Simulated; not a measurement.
# LiF (Griceite): what the settings do to the optical spectrum

How far do the settings move the optical read-outs of LiF (Griceite)?

Main program and level: unnamed code; DFT, PBE, plane-wave PAW, default files, scalar-relativistic, independent-particle optical response without local fields.

In doubt: masses and optical values from hybrid runs of this build are listed as unsure, which bears on optical spectra.

## Step 1: Set-up

Symmetry: Fm-3m, No. 225, cubic system. The conventional cell has a = 4.028 Å, b = 4.028 Å, c = 4.028 Å, α = 90.00°, β = 90.00°, γ = 90.00°. Nearest to F lie 6 Li at 2.01 Å. Nearest to Li lie 6 F at 2.01 Å. Farther neighbours and most contacts between anions are not listed.

Structure file:

```cif
data_structure
_symmetry_space_group_name_H-M 'P 1'
_symmetry_Int_Tables_number 1
_cell_length_a 2.8482
_cell_length_b 2.8482
_cell_length_c 2.8482
_cell_angle_alpha 60.000
_cell_angle_beta 60.000
_cell_angle_gamma 60.000
_cell_volume 16.34
loop_
_atom_site_label
_atom_site_type_symbol
_atom_site_fract_x
_atom_site_fract_y
_atom_site_fract_z
_atom_site_occupancy
F1 F 0.50000 0.50000 0.50000 1
Li2 Li 0.00000 0.00000 0.00000 1
```

## Step 2: Spectrum

The spectrum is a sum over vertical transitions between filled and empty bands at the fixed density, so many empty bands are needed.

The input, input.yaml:

```yaml
crystal:
  lattice:
    - [0.0, 2.014, 2.014]
    - [2.014, 0.0, 2.014]
    - [2.014, 2.014, 0.0]
  atoms:
    - { symbol: F, position: [0.5, 0.5, 0.5] }
    - { symbol: Li, position: [0.0, 0.0, 0.0] }
kpoints:
  mp_grid: { grid: [10, 10, 10] }
scf:
  occupations: { method: fixed }
hamiltonian:
  xc: pbe
  pseudopotentials: { kind: paw }
output:
  optics:
    e_range: [0, 20]
    de: 0.05
    sigma: 0.15
    nscf_kmesh: { grid: [12, 12, 12] }
    bands: { spectra_wanted_up_to: 20 }
```

Launch:

```sh
$ dft run input.yaml --threads 4 --pin off --max-ram 8192MiB --backend cpu --events-out ev --progress --plain --runs-dir out
```

Numbers of over 12 decimals in the logs are rounded to 6 here.

The log of the run:

```text
[...]
Crystal: 2 atoms, lattice volume = 16.338 Å³
Basis set: ecut = 420 eV, 331 PW (Γ)
Bands: 9, of which v1, the nominal top of the filled ones, is band 5 counted from 1 (4 counted from 0)
[...]
Space group: Fm-3m (ITA 225), of the structure as read, at distance tolerance 2.5e-5 Å
k-points: 47 of 1000
[...]
preconditioner: auto → none  [insulator: Δε(μ)=9.078 eV  Ē_g=22.682 eV  n_scr=0 (ndim 8)  ℏωp=26.0 eV  f_vac=0.000  ε∞_Penn≈2.3]
[...]
SCF 1 converged in 10 iterations: F = -1016.167579 eV  dr2 = 7.16e-14
[...]
SCF converged after 10 iterations
Free energy (F): -1016.167579 eV
[...]
Fermi energy:    0.997888 eV
[...]
(head of the table of spectra)
# eps_inf(xx yy zz) = 2.086224 2.086224 2.086224
# eps_inf_bands = all
# eps_inf_summed_bands(xx yy zz) = 2.011128 2.011128 2.011128
# eps_inf_completed(xx yy zz) = 2.086224 2.086224 2.086224
# k_sum = mesh_cells
# eps2_relative_error = 0.0019
# eps_inf_relative_error = 0.0046
# f_sum_n_eff(xx yy zz) = 4.909865 4.909865 4.909865 of n_electrons = 10.000000
# f_sum_n_eff_momentum_only(xx yy zz) = 3.795573 3.795573 3.795573
# n_bands = 14
# n_bands_set_by = photon_energy
# valid_up_to_ev = 31.027104
# evaluated_top_ev = 83.800000
# all_electron_strengths = true
# band_completion = completed
# lanczos_steps = 6
# wanted_up_to_ev = 20.000000
# change_inside_cells = 0.0002 (estimated)
```

The job ended after 1.3 s (4 threads of Intel Xeon 6975P-C (Granite Rapids), shared host; peak memory 0.54 GiB; 3.9 s of CPU time).

This step gave:

| Item | Value |
| --- | --- |
| electronic dielectric constant ε∞, mean over x, y and z (by symmetry where fewer were run) | 2.086 |
| absorption onset, first axis (α over 10⁴ cm⁻¹, or the direct gap if that lies higher) | 9.089 eV |
| main peak of Im epsilon, first axis | 19.48 eV |
| least direct gap on the mesh | 9.089 eV |
| bands summed | 14 |
| spectra valid up to | 31.03 eV |
| program's estimate of the k-sum error in Im epsilon | 0.19 % |
| electrons in the f-sum | 4.910 |

The Im ε, any direction has structure finer than the step of the table below, so its rows give means over 0.5 eV, whole bins alone (the curve runs from 0 to 20 eV). Peaks (eV: height): 11.20: 2.84, 17.05: 3.48, 19.50: 4.24.

Table of Im ε, any direction by photon energy; means over each step:

```
photon energy (eV)  Im ε, any direction
               8.5               5.5e-6
               9.0               0.0819
               9.5                0.506
              10.0                0.814
              10.5                 1.17
              11.0                 2.27
              11.5                 2.59
              12.0                 2.16
              12.5                 1.80
              13.0                 1.49
              13.5                 1.25
              14.0                 1.01
              14.5                0.793
              15.0                0.587
              15.5                0.413
              16.0                0.842
              16.5                 1.07
              17.0                 2.66
              17.5                 1.60
              18.0                0.806
              18.5                 1.18
              19.0                 1.78
              19.5                 3.86
```

## Step 3: Base functional on a coarse mesh, 10×10×10

To tell the functional's effect from that of the sum over k, the base functional is repeated as a sum at the points of a coarse mesh.

input.yaml, the sections that differ from step 2:

```yaml
kpoints:
  mp_grid: { grid: [7, 7, 7] }
scf:
  occupations: { method: fixed }
  n_extra_bands: 12
output:
  optics:
    e_range: [0, 12]
    de: 0.05
    sigma: 0.2
    nscf_kmesh: { grid: [10, 10, 10] }
    kdotp_interpolation: "off"
    bands: scf
# crystal, hamiltonian: as in step 2
```

The log of the run:

```text
[...]
Crystal: 2 atoms, lattice volume = 16.338 Å³
Basis set: ecut = 420 eV, 331 PW (Γ)
Bands: 17, of which v1, the nominal top of the filled ones, is band 5 counted from 1 (4 counted from 0)
[...]
k-points: 20 of 343
[...]
SCF 1 converged in 10 iterations: F = -1016.167765 eV  dr2 = 5.19e-16
[...]
SCF converged after 10 iterations
Free energy (F): -1016.167765 eV
[...]
Fermi energy:    0.997966 eV
[...]
(head of the table of spectra)
# eps_inf(xx yy zz) = 2.037934 2.037934 2.037934
# eps_inf_bands = summed_by_request
# eps_inf_summed_bands(xx yy zz) = 2.037934 2.037934 2.037934
# k_sum = mesh_points (output.optics.kdotp_interpolation: off)
# eps_inf_relative_error = 0.0066
# f_sum_n_eff(xx yy zz) = 5.587516 5.587516 5.587516 of n_electrons = 10.000000
# f_sum_n_eff_momentum_only(xx yy zz) = 4.155066 4.155066 4.155066
# n_bands = 17
# valid_up_to_ev = 42.286017
# evaluated_top_ev = 91.200000
# all_electron_strengths = true
```

The job ended after 0.6 s (4 threads; peak memory 0.34 GiB).

Numbers from this step:

- electronic dielectric constant ε∞, mean over x, y and z (by symmetry where fewer were run): 2.038
- bands summed: 17
- spectra valid up to: 42.29 eV
- electrons in the f-sum: 5.588

The sum runs over mesh points 0.27 Å⁻¹ apart with no interpolation, so peaks are partly noise of the mesh and static values carry its error.

The runs together. Im ε against photon energy; read off at these points:

```
photon energy (eV)  base run  base functional on a coarse mesh, 10×10×10
              8.50         0                                      1.2e-5
              9.00    0.0351                                      0.0647
              9.50     0.516                                       0.567
             10.00     0.813                                       0.744
             10.50      1.16                                       0.967
             11.00      2.36                                        2.81
             11.20      2.84                                        2.09
             11.50      2.59                                        3.27
             12.00      2.16                                        1.35
             12.50      1.79                                           -
             13.00      1.48                                           -
             13.50      1.25                                           -
             14.00      1.01                                           -
             14.50     0.792                                           -
             15.00     0.587                                           -
             15.50     0.378                                           -
             16.00     0.898                                           -
             16.50      1.05                                           -
             17.00      3.39                                           -
             17.50      1.58                                           -
             18.00     0.761                                           -
             18.50      1.24                                           -
             19.00      1.60                                           -
             19.50      4.24                                           -
             20.00      3.14                                           -
```

ε∞ goes from 2.09 to 2.04 and the least direct gap stays at 9.09 eV, in 45 % of the base run's time. The lines are 0.2 eV wide here and 0.15 eV there, which moves peaks by itself. This run lacks the estimate for the higher bands; the summed bands alone gave 2.01 in the other.

## Step 4: Hybrid HSE06

A hybrid functional mixes in exact exchange, which opens the gap towards quasiparticle values at a higher cost.

This step: DFT, HSE06, plane-wave PAW, default files, scalar-relativistic, independent-particle optical response without local fields.

Changes to input.yaml since step 3:

```diff
@@ -14,3 +14,3 @@
 hamiltonian:
-  xc: pbe
+  xc: hse06
   pseudopotentials: { kind: paw }
@@ -22,3 +22,2 @@
     nscf_kmesh: { grid: [10, 10, 10] }
-    kdotp_interpolation: "off"
     bands: scf
```

The log of the run:

```text
[...]
Crystal: 2 atoms, lattice volume = 16.338 Å³
Basis set: ecut = 420 eV, 331 PW (Γ)
Bands: 17, of which v1, the nominal top of the filled ones, is band 5 counted from 1 (4 counted from 0)
[...]
k-points: 20 of 343
[...]
SCF 3 converged in 6 iterations: F = -1016.118275 eV  dr2 = 1.83e-13
[...]
SCF 4 converged in 2 iterations: F = -1016.118276 eV  dr2 = 1.14e-12
[...]
Free energy (F): -1016.118276 eV
[...]
Fermi energy:    -0.722317 eV
[...]
(head of the table of spectra)
# eps_inf(xx yy zz) = 1.845733 1.845733 1.845733
# eps_inf_bands = summed_by_request
# eps_inf_summed_bands(xx yy zz) = 1.845733 1.845733 1.845733
# k_sum = mesh_points (a hybrid's exchange is known at the k-points alone)
# f_sum_n_eff(xx yy zz) = 6.038809 6.038809 6.038809 of n_electrons = 10.000000
# f_sum_n_eff_momentum_only(xx yy zz) = 3.709273 3.709273 3.709273
# n_bands = 17
# valid_up_to_ev = 32.301435
# evaluated_top_ev = 96.100000
# all_electron_strengths = true
```

The job ended after 2.1 min (4 threads; peak memory 0.76 GiB).

Read-outs, printed or worked out from the files:

- electronic dielectric constant ε∞, mean over x, y and z (by symmetry where fewer were run): 1.846
- least direct gap on the mesh: 11.40 eV
- spectra valid up to: 32.30 eV
- electrons in the f-sum: 6.039

The sum runs over mesh points 0.27 Å⁻¹ apart with no interpolation, so peaks are partly noise of the mesh and static values carry its error.

The Im ε has structure finer than the step of the table below, so its rows give means over 0.5 eV, whole bins alone (the curve runs from 0 to 12 eV). Peaks (eV: height): yardstick 11.00: 2.81, 11.55: 3.35.

The runs together. Table of Im ε by photon energy; means over each step:

```
photon energy (eV)  yardstick  hybrid HSE06
               8.0          0             0
               8.5     4.5e-4             0
               9.0     0.0808             0
               9.5      0.527             0
              10.0      0.835             0
              10.5       1.06             0
              11.0       2.29       0.00654
              11.5       2.86         0.179
```

Against “base functional on a coarse mesh, 10×10×10”: ε∞ goes from 2.04 to 1.85 and the least direct gap goes from 9.09 to 11.4 eV, at 214 times that run's time.

## Step 5: Functional LDA

The cell stays as it is, so only the potential changes with the functional.

This step: DFT, LDA, plane-wave PAW, default files, scalar-relativistic, independent-particle optical response without local fields.

The input, input.yaml:

```yaml
crystal:
  lattice:
    - [0.0, 2.014, 2.014]
    - [2.014, 0.0, 2.014]
    - [2.014, 2.014, 0.0]
  atoms:
    - { symbol: F, position: [0.5, 0.5, 0.5] }
    - { symbol: Li, position: [0.0, 0.0, 0.0] }
kpoints:
  mp_grid: { grid: [10, 10, 10] }
scf:
  occupations: { method: fixed }
hamiltonian:
  xc: lda
  pseudopotentials: { kind: paw }
output:
  optics:
    e_range: [0, 20]
    de: 0.05
    sigma: 0.15
    nscf_kmesh: { grid: [12, 12, 12] }
    bands: { spectra_wanted_up_to: 20 }
```

The log of the run:

```text
[...]
Crystal: 2 atoms, lattice volume = 16.338 Å³
Basis set: ecut = 420 eV, 331 PW (Γ)
Bands: 9, of which v1, the nominal top of the filled ones, is band 5 counted from 1 (4 counted from 0)
[...]
k-points: 47 of 1000
[...]
SCF 1 converged in 7 iterations: F = -998.666306 eV  dr2 = 1.73e-12
[...]
SCF converged after 7 iterations
Free energy (F): -998.666306 eV
[...]
Fermi energy:    0.580855 eV
[...]
(head of the table of spectra)
# eps_inf(xx yy zz) = 2.145394 2.145394 2.145394
# eps_inf_bands = all
# eps_inf_summed_bands(xx yy zz) = 2.069858 2.069858 2.069858
# eps_inf_completed(xx yy zz) = 2.145394 2.145394 2.145394
# k_sum = mesh_cells
# eps2_relative_error = 0.0017
# eps_inf_relative_error = 0.0046
# f_sum_n_eff(xx yy zz) = 4.931412 4.931412 4.931412 of n_electrons = 10.000000
# f_sum_n_eff_momentum_only(xx yy zz) = 3.836151 3.836151 3.836151
# n_bands = 14
# n_bands_set_by = photon_energy
# valid_up_to_ev = 30.684391
# evaluated_top_ev = 82.350000
# all_electron_strengths = true
# band_completion = completed
# lanczos_steps = 6
# wanted_up_to_ev = 20.000000
# change_inside_cells = 0.0002 (estimated)
```

Run time: 1.3 s. Hardware: 4 threads; peak memory 0.55 GiB.

Numbers from this step:

| Item | Value |
| --- | --- |
| electronic dielectric constant ε∞, mean over x, y and z (by symmetry where fewer were run) | 2.145 |
| absorption onset, first axis (α over 10⁴ cm⁻¹, or the direct gap if that lies higher) | 8.843 eV |
| main peak of Im epsilon, first axis | 19.05 eV |
| least direct gap on the mesh | 8.843 eV |
| bands summed | 14 |
| spectra valid up to | 30.68 eV |
| program's estimate of the k-sum error in Im epsilon | 0.17 % |
| electrons in the f-sum | 4.931 |

The Im ε has structure finer than the step of the table below, so its rows give means over 0.5 eV, whole bins alone (the curve runs from 0 to 20 eV). Peaks (eV: height): base run 11.20: 2.84, 17.05: 3.48, 19.50: 4.24; functional LDA 10.80: 3.05, 16.65: 3.70, 19.05: 4.44.

The runs together. Table of Im ε by photon energy; means over each step:

```
photon energy (eV)  base run  functional LDA
               8.0         0               0
               8.5    5.5e-6         0.00393
               9.0    0.0819           0.301
               9.5     0.506           0.714
              10.0     0.814            1.07
              10.5      1.17            2.02
              11.0      2.27            2.88
              11.5      2.59            2.41
              12.0      2.16            2.00
              12.5      1.80            1.65
              13.0      1.49            1.37
              13.5      1.25            1.12
              14.0      1.01           0.886
              14.5     0.793           0.666
              15.0     0.587           0.454
              15.5     0.413           0.763
              16.0     0.842            1.10
              16.5      1.07            2.36
              17.0      2.66            2.10
              17.5      1.60           0.908
              18.0     0.806           0.999
              18.5      1.18            1.71
              19.0      1.78            3.85
              19.5      3.86            3.33
```

ε∞ goes from 2.09 to 2.15, the least direct gap goes from 9.09 to 8.84 eV and the onset goes from 9.09 to 8.84 eV, at about the same cost.

(Continued in part 2 of 2.)

[Logs are printed without paths, hosts, clocks, repeated set-up lines and the standing remarks that a program may print on its own settings, such as how far it seeks lower states.]

[Hosts, paths, dates, database ids (printed as entryN), source tags and the programs' standing remarks are cut or masked in the printed files.]
